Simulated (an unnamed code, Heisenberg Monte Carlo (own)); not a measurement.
# From J_ij to an ordering temperature, by hand: GdRh2

The couplings of GdRh2 come from one DFT run. What ordering temperature do they give in mean field, and can the program's values be reproduced by hand?

Program: the unnamed code. Level of theory: PBEsol with U = 6 eV on Gd f; plane-wave spin-polarised DFT, collinear, default PAW files, exchange couplings from one run's states. Results are calculated unless marked as measured.

In doubt: warnings of the run leave room for a lower electronic state (unnamed code), so energies may not be the lowest and differences between runs may mislead; couplings from runs with rigid moments are approximate, which bears on exchange couplings and what follows from them.

**1. The structure**

It takes space group Fd-3m (No. 227, cubic). Conventional cell: a = 7.531 Å, b = 7.531 Å, c = 7.531 Å, α = 90.00°, β = 90.00°, γ = 90.00°. Nearest to Gd lie 12 Rh at 3.12 Å and 4 Gd at 3.26 Å. Nearest to Rh lie 6 Rh at 2.66 Å and 6 Gd at 3.12 Å. Farther neighbours are not listed.

**2. The couplings**

Input file input.yaml:

```yaml
crystal:
  lattice:
    - [0.0, 3.7656692826, 3.7656692826]
    - [3.7656692826, 0.0, 3.7656692826]
    - [3.7656692826, 3.7656692826, 0.0]
  atoms:
    - { symbol: Gd, position: [0.75, 0.75, 0.75], spin: 7.1 }
    - { symbol: Gd, position: [0.5, 0.5, 0.5], spin: 7.1 }
    - { symbol: Rh, position: [0.125, 0.125, 0.625] }
    - { symbol: Rh, position: [0.125, 0.625, 0.125] }
    - { symbol: Rh, position: [0.125, 0.125, 0.125] }
    - { symbol: Rh, position: [0.625, 0.125, 0.125] }
magnetization:
  spin_polarized: true
kpoints:
  mp_grid: { grid: [8, 8, 8] }
  band_path:
    path:
      - [0.0, 0.0, 0.0]
      - [0.5, 0.0, 0.5]
      - [0.625, 0.25, 0.625]
      - [0.375, 0.375, 0.75]
      - [0.0, 0.0, 0.0]
      - [0.5, 0.5, 0.5]
      - [0.5, 0.25, 0.75]
    npoints: 11
hamiltonian:
  xc: pbesol
  hubbard:
    sites: [{ species: Gd, l: f, u_eff: 6.0 }]
    projectors: ortho-atomic
scf:
  occupations: { method: fermi_dirac, width: 0.15 }
  lower_state_search: "off"
output:
  write_bands: true
  eigenstates:
    nscf_kmesh: { grid: [8, 8, 8] }
    top_band: c156
    exchange_couplings: { magnetic: [{ species: Gd }] }
checkpoint:
  read: ground.run
```

On the command line:

```
dft run input.yaml --threads 4 --pin off --max-ram 15360MiB --backend cpu --events-out ev --progress --plain --runs-dir out
```

Numbers of over 12 decimals in the logs are rounded to 6 here.

The program printed:

```text
[...]
k-point 1 ↑: bands = [... 48 lower, 17.6993, 17.6993, 17.8826, 18.0240, 18.0240, 18.2304, 18.2304, 18.2651, ... 16 higher]
  k-point 2 ↑: bands = [... 48 lower, 17.3482, 17.3806, 17.3806, 17.5625, 17.5625, 18.2407, 18.2423, 18.2423, ... 16 higher]
  k-point 28 ↓: bands = [... 48 lower, 21.5365, 21.5365, 21.5747, 21.5747, 22.2854, 22.2854, 22.2857, 22.2857, ... 16 higher]
Occupation matrices written to <dir>
[key lines of the parts left out:]
SCF converged after 2 iterations
Magnetization: 14.0754 μB (59.0377 up, 44.9623 down)
Free energy (F): -43814.809295 eV
Fermi energy:    18.962038 eV
```

It took 13 min on 4 threads of Arm Neoverse V1, shared host; peak memory 3.6 GiB.

This run about the ferromagnetic state, at constrained moments, gave the couplings below. The convention is E = −Σ J_ij e_i·e_j over ordered pairs of unit vectors, so every pair counts twice and J > 0 favours parallel moments. The Gd atoms that carry the moments see the same couplings, so one of them stands for all; s is +1 for neighbours whose moment is parallel in this state and −1 for opposed ones.

| distance (Å) | neighbours z | s | J (meV) |
| --- | --- | --- | --- |
| 3.26 | 4 | +1 | 0.936 |
| 5.33 | 12 | +1 | 0.283 |
| 6.24 | 12 | +1 | 0.257 |
| 7.53 | 6 | +1 | 0.0238 |

Shells beyond 7.53 Å are left out: from this cut on the running sum stays, over the next shells, within 2.5 % of the sum out to 11.1 Å, so closeness to the program's value is partly built in; the exercise shows the formula.

**3. The molecular field**

In mean field each spin sees h = 2 J₀ m along its own direction, with J₀ = Σ z s J (the 2 comes from counting each pair twice). For classical unit spins m = coth x − 1/x with x = h/k_BT, which is x/3 for small x, so order sets in at k_BT = 2 J₀/3.

| distance (Å) | z × s × J | term (meV) | running J₀ (meV) | 2 J₀/3k_B (K) |
| --- | --- | --- | --- | --- |
| 3.26 | 4 × (+1) × (0.936) | 3.74 | 3.74 | 29.0 |
| 5.33 | 12 × (+1) × (0.283) | 3.40 | 7.14 | 55.2 |
| 6.24 | 12 × (+1) × (0.257) | 3.08 | 10.2 | 79.1 |
| 7.53 | 6 × (+1) × (0.0238) | 0.143 | 10.4 | 80.2 |

With k_B = 0.08617 meV/K: T = 2 × 10.37 / (3 × 0.08617) = 80.2 K. The program, summing all shells, gives 80.1 K.

**4. A check against total energies**

The energy of a collinear order is −Σ z s J a spin, with the signs s of that order. Summed by program over every pair out to 11.1 Å, against the free energies of self-consistent runs at a smearing of 0.15 eV (meV a magnetic atom, above «ferro ++»; q in fractions of the reciprocal vectors of the smallest cell):

| typed order | from the couplings | self-consistent | largest moment (μB) |
| --- | --- | --- | --- |
| antiferro q=(0,0,1/2) +−−+ | 10.9 | 9.84 | 7.08 |
| antiferro q=(0,0,1/2) +−+− | 10.4 | 9.88 | 7.08 |
| antiferro q=(0,1/2,1/2) +−+− | 11.5 | 10.8 | 7.08 |
| antiferro +− | 13.6 | 12.3 | 7.08 |

**5. Results**

```
J₀ from the table                     : 10.4 meV
mean-field temperature by hand        : 80.2 K
mean-field temperature of the program : 80.1 K
```

The table gives J₀ = 10.4 meV and a mean-field temperature of 80.2 K, 0.086 % from the program's value. Summed by distance, the neighbours at 3.26 Å support the order most, with 3.74 meV. The couplings miss the energies of the other orders by up to 10 %; leaving out the last 1 Å of pairs moves the sums by up to 0.193 meV. Fluctuations lower the estimate: 65.8 K by Tyablikov, 63.6 K by Monte Carlo (own code), smoothed heat-capacity peak and 71.4 K by its susceptibility peak, against 80.1 K in mean field.

What this leaves open: Couplings at another state differ pair by pair by 30 % of their summed size (both at rigid moments); this tests the other formula, not the couplings tabled. In sibling runs with other settings (the kind of rotation, the Hubbard U, the functional and Hund's J; 1 of 6 at rigid moments) the mean-field temperature, where this order stays the lowest by its couplings, runs from 49.0 to 83.8 K. This exercise is set only for crystals whose listed pairs give the program's mean-field value within 4 %, so that agreement is no test of the method. Temperatures are for classical spins of fixed length. Couplings of f moments are uncertain: rigid ones can be several times the constrained ones, and both can miss. The cell is a computed entry of a database, at its computed volume; whether it is the phase that this substance takes at low temperature was not checked, so the results belong to this structure alone. The program's own search for lower states was off in the run that this rests on. The 4f shell is half filled, so it carries no orbital moment to first order.

[Logs and program files are shortened in this print: banners, set-up blocks, solver, clock and traceback lines can be left out without a mark of their own.]

[Logs are printed without paths, hosts, clocks, repeated set-up lines and the standing remarks that a program may print on its own settings, such as how far it seeks lower states.]

[Hosts, paths, dates, database ids (printed as entryN), source tags and the programs' standing remarks are cut or masked in the printed files.]

[Where a cell is said to come from a database of computed structures, the database is the Materials Project.]
